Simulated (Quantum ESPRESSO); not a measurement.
# How biaxial strain moves the moments of CrCl3

Aim: follow moments and order energies of CrCl3 with biaxial strain.

Main program and level: Quantum ESPRESSO 7.5; PBE with U = 3.5 eV on Cr d (ortho-atomic projectors); plane waves with GBRV 1.5 PBE potentials, no spin-orbit coupling.

Report form: the programs' logs are mostly left out.

**1. The starting structure**

The structure is trigonal, space group R-3 (No. 148). Conventional cell: a = 5.996 Å, b = 5.996 Å, c = 17.885 Å, α = 90.00°, β = 90.00°, γ = 120.00°. Nearest to Cr lie 6 Cl at 2.35 Å. Cl has 2 Cr at 2.35 Å nearest. Farther neighbours and most contacts between anions are not listed.

The cell comes from Materials Project 2023-11-01, a database of computed structures, and need not be the stable phase.

**2. Biaxial 0.96, ferro ++**

Lengths in the Cartesian xy plane scale by the factor; z is kept. Atoms keep their fractional places. Seeded atoms are those given a starting moment.

Input file pw.in:

```
&CONTROL
  calculation = 'scf'
  prefix = 'pwscf'
  outdir = './tmp'
  pseudo_dir = './pseudo'
  disk_io = 'nowf'
  tprnfor = .true.
  tstress = .true.
/
&SYSTEM
  ibrav = 0
  nat = 8
  ntyp = 2
  ecutwfc = 40
  ecutrho = 280
  nbnd = 50
  occupations = 'smearing'
  smearing = 'fd'
  degauss = 0.00367493
  nspin = 2
  starting_magnetization(1) = 0.2143
  starting_magnetization(2) = 0
/
&ELECTRONS
  conv_thr = 1.6d-08
  electron_maxstep = 150
  mixing_beta = 0.3
/
ATOMIC_SPECIES
Cr     51.9961 cr_pbe_v1.5.uspp.F.UPF
Cl     35.4500 cl_pbe_v1.4.uspp.F.UPF
CELL_PARAMETERS bohr
   5.4388827982    3.1401404477   11.2660490109
  -5.4388827982    3.1401404477   11.2660490109
   0.0000000000   -6.2802808953   11.2660490109
ATOMIC_POSITIONS crystal
Cr      0.3334694100    0.3334694100    0.3334694100
Cr      0.6665305900    0.6665305900    0.6665305900
Cl      0.7189922000    0.0743753200    0.4306540800
Cl      0.9256246800    0.5693459200    0.2810078000
Cl      0.0743753200    0.4306540800    0.7189922000
Cl      0.5693459200    0.2810078000    0.9256246800
Cl      0.2810078000    0.9256246800    0.5693459200
Cl      0.4306540800    0.7189922000    0.0743753200
K_POINTS automatic
4 4 4 0 0 0
HUBBARD {ortho-atomic}
U Cr-3d 3.5000
```

Command:

```bash
OMP_NUM_THREADS=1 mpirun -n 4 pw.x -nk 4 -in pw.in > pw.out
```

Elapsed: 1.9 min, on 4 MPI ranks of Arm Neoverse V1, shared host; peak memory 0.94 GiB.

Spin moment in the atom's sphere by atom:

```tsv
atom	spin moment in the atom's sphere (μB)
Cr1	2.73
Cr2	2.73
Cl3	-0.04
Cl4	-0.04
Cl5	-0.04
Cl6	-0.04
Cl7	-0.04
Cl8	-0.04
```

This step gave:

```yaml
smearing_term_ts: 1.50e-12 eV
pressure: 9.220 GPa
magnetization: 6 μB
absolute_magnetization: 6.806 μB
final_state: ferromagnetic
```

**3. Biaxial 0.96, antiferro +-**

Edit pw.in of step 2 so:

```diff
@@ -12,6 +12,6 @@
   nat = 8
-  ntyp = 2
+  ntyp = 3
   ecutwfc = 40
   ecutrho = 280
-  nbnd = 50
+  nbnd = 47
   occupations = 'smearing'
@@ -21,3 +21,4 @@
   starting_magnetization(1) = 0.2143
-  starting_magnetization(2) = 0
+  starting_magnetization(2) = -0.2143
+  starting_magnetization(3) = 0
 /
@@ -29,3 +30,4 @@
 ATOMIC_SPECIES
-Cr     51.9961 cr_pbe_v1.5.uspp.F.UPF
+Cr1    51.9961 cr_pbe_v1.5.uspp.F.UPF
+Cr2    51.9961 cr_pbe_v1.5.uspp.F.UPF
 Cl     35.4500 cl_pbe_v1.4.uspp.F.UPF
@@ -36,4 +38,4 @@
 ATOMIC_POSITIONS crystal
-Cr      0.3334694100    0.3334694100    0.3334694100
-Cr      0.6665305900    0.6665305900    0.6665305900
+Cr1     0.3334694100    0.3334694100    0.3334694100
+Cr2     0.6665305900    0.6665305900    0.6665305900
 Cl      0.7189922000    0.0743753200    0.4306540800
@@ -47,2 +49,3 @@
 HUBBARD {ortho-atomic}
-U Cr-3d 3.5000
+U Cr1-3d 3.5000
+U Cr2-3d 3.5000
```

It took 1.9 min on 4 MPI ranks; peak memory 0.95 GiB.

Spin moment in the atom's sphere by atom:

```tsv
atom	spin moment in the atom's sphere (μB)
Cr1	2.70
Cr2	-2.70
Cl3	0.00
Cl4	0.00
Cl5	0.00
Cl6	0.00
Cl7	0.00
Cl8	0.00
```

Read from the output:

```
smearing term TS       : 6.70e-13 eV
pressure               : 9.112 GPa
magnetization          : 0 μB
absolute magnetization : 6.706 μB
final state            : antiferromagnetic
```

**4. Biaxial 0.96, no spin polarisation**

Edit pw.in of step 3 so:

```diff
@@ -12,3 +12,3 @@
   nat = 8
-  ntyp = 3
+  ntyp = 2
   ecutwfc = 40
@@ -19,6 +19,2 @@
   degauss = 0.00367493
-  nspin = 2
-  starting_magnetization(1) = 0.2143
-  starting_magnetization(2) = -0.2143
-  starting_magnetization(3) = 0
 /
@@ -30,4 +26,3 @@
 ATOMIC_SPECIES
-Cr1    51.9961 cr_pbe_v1.5.uspp.F.UPF
-Cr2    51.9961 cr_pbe_v1.5.uspp.F.UPF
+Cr     51.9961 cr_pbe_v1.5.uspp.F.UPF
 Cl     35.4500 cl_pbe_v1.4.uspp.F.UPF
@@ -38,4 +33,4 @@
 ATOMIC_POSITIONS crystal
-Cr1     0.3334694100    0.3334694100    0.3334694100
-Cr2     0.6665305900    0.6665305900    0.6665305900
+Cr      0.3334694100    0.3334694100    0.3334694100
+Cr      0.6665305900    0.6665305900    0.6665305900
 Cl      0.7189922000    0.0743753200    0.4306540800
@@ -49,3 +44,2 @@
 HUBBARD {ortho-atomic}
-U Cr1-3d 3.5000
-U Cr2-3d 3.5000
+U Cr-3d 3.5000
```

Wall time 63 s (4 MPI ranks); peak memory 0.72 GiB; 4.2 min of CPU time.

Read from the output:

```
smearing term TS : 0.1129 eV
pressure         : 3.922 GPa
final state      : non-magnetic (no spin polarisation)
```

**5. Biaxial 1.04, ferro ++**

Edit pw.in of step 4 so:

```diff
@@ -15,3 +15,3 @@
   ecutrho = 280
-  nbnd = 47
+  nbnd = 50
   occupations = 'smearing'
@@ -19,2 +19,5 @@
   degauss = 0.00367493
+  nspin = 2
+  starting_magnetization(1) = 0.2143
+  starting_magnetization(2) = 0
 /
@@ -29,5 +32,5 @@
 CELL_PARAMETERS bohr
-   5.4388827982    3.1401404477   11.2660490109
-  -5.4388827982    3.1401404477   11.2660490109
-   0.0000000000   -6.2802808953   11.2660490109
+   5.8921230314    3.4018188183   11.2660490109
+  -5.8921230314    3.4018188183   11.2660490109
+   0.0000000000   -6.8036376366   11.2660490109
 ATOMIC_POSITIONS crystal
```

The job ended after 2.1 min (4 MPI ranks; peak memory 1.1 GiB).

Read from the output:

* smearing term TS: 2.49e-10 eV
* pressure: -1.552 GPa
* magnetization: 6 μB
* absolute magnetization: 7.326 μB
* final state: ferromagnetic
* largest moment: 2.938 μB

**6. The series**

The runs not shown differ from these in the moved quantity alone.

States, by row:

```tsv
biaxial	ferro ++	antiferro +-	no spin polarisation
0.96	ferromagnetic	antiferromagnetic	non-magnetic
0.98	ferromagnetic	antiferromagnetic	non-magnetic
1	ferromagnetic	antiferromagnetic	non-magnetic
1.02	ferromagnetic	antiferromagnetic	non-magnetic
1.04	ferromagnetic	antiferromagnetic	non-magnetic
```

Largest site moment against biaxial:

```tsv
biaxial (factor)	ferro ++ (μB)	antiferro +- (μB)
0.9600	2.73	2.70
0.9800	2.78	2.75
1.0000	2.83	2.80
1.0200	2.88	2.85
1.0400	2.94	2.91
```

The energy less that of the parallel start by biaxial; values in meV a seeded atom:

```tsv
biaxial (factor)	antiferro +-	no spin polarisation
0.9600	9.48	3618
0.9800	14.5	3741
1.0000	18.0	3851
1.0200	20.4	3948
1.0400	22.4	4037
```

The energy over the lowest by biaxial; values in meV an atom:

```tsv
biaxial (factor)	ferro ++	antiferro +-	no spin polarisation
0.9600	81.3	83.6	986
0.9800	35.0	38.6	970
1.0000	8.89	13.4	972
1.0200	0	5.11	987
1.0400	5.79	11.4	1015
```

**7. Outcome**

```
moment, parallel start       : 2.73 to 2.94 μB
states met from these starts : antiferromagnetic and ferromagnetic
```

**Reading.** The moment of the parallel start goes from 2.73 μB at 0.96 to 2.94 μB at 1.04. The net moment of the cell goes from 6 to 6 μB. The radius of the spheres follows the nearest distance, so part of the change of the site moments is the spheres'. The largest moment of the start antiferro +- lies between 2.70 and 2.91 μB. The start antiferro +- lies over the parallel one at every finished point, by 9.48 to 22.4 meV a seeded atom.

[Logs and program files are shortened in this print: banners, set-up blocks, solver, clock and traceback lines can be left out without a mark of their own.]

[Logs are printed without paths, hosts, clocks, repeated set-up lines and the standing remarks that a program may print on its own settings, such as how far it seeks lower states.]

[Hosts, paths, dates, database ids (printed as entryN), source tags and the programs' standing remarks are cut or masked in the printed files.]

[Where a cell is said to come from a database of computed structures, the database is the Materials Project.]
